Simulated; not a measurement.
Entries from a set of simulations; values are calculated unless marked as measured.

TiI2 (model structure) sheet: optical absorption. The cell holds 3 atoms: 2 I and 1 Ti. Cell: a = 3.853 Å, b = 3.853 Å, c = 18.530 Å, α = 90.0°, β = 90.0°, γ = 120.0°. All Br replaced by I in a single layer of TiBr2. Vacuum lies along c. The calculation used DFT, PBE, plane-wave PAW, default files, scalar-relativistic, independent-particle optical response without local fields (and 2 further levels or steps), with response mesh 18×18×1, line width 0.05 eV, carrier damping 0.1 eV, cutoff 420 eV, Fermi-Dirac occupations, smearing width 0.05 eV, geometry relaxed in one of its runs. The gap on the path is 0 eV and the strongest absorbance peak is 9.31 eV. The peak absorbance is 22.4 %. It took 3 runs, 57 s in all on 4 threads of Intel Xeon Platinum 8488C (Sapphire Rapids), shared host (the runs of this entry). At this level (PBE, independent particles) the TiI2 sheet is metallic or nearly so and absorbs 0.8 % of green light at normal incidence. In the base run the highest peak of the absorbance, the carriers’ rise at the lowest energies apart, is 22.4 % of normally incident light, at 9.31 eV (E ∥ x, up to 20 eV). Values taken over the cell's volume include its vacuum. The program's warnings: optics band completion and optics on partly filled bands. The Fermi-Dirac width of 0.05 eV acts as an electron temperature of 580 K in the carriers' term. The carriers' damping of 0.1 eV is typed, not computed; it shapes the response at the lowest energies. The run has no spin polarisation; magnetic order or correlation, untested here, could change the spectrum. Spin-orbit coupling is left out although heavy atoms are present.

```xyz
3
Lattice="3.8529 0.0000 0.0000 -1.9265 3.3367 0.0000 0.0000 0.0000 18.5300" Properties=species:S:1:pos:R:3
I     0.0000    0.0000   11.0279
I     1.9265    1.1122    7.5021
Ti    0.0000    2.2245    9.2650
```

[Logs are printed without paths, hosts, clocks, repeated set-up lines and the standing remarks that a program may print on its own settings, such as how far it seeks lower states.]

[Hosts, paths, dates, database ids (printed as entryN), source tags and the programs' standing remarks are cut or masked in the printed files.]
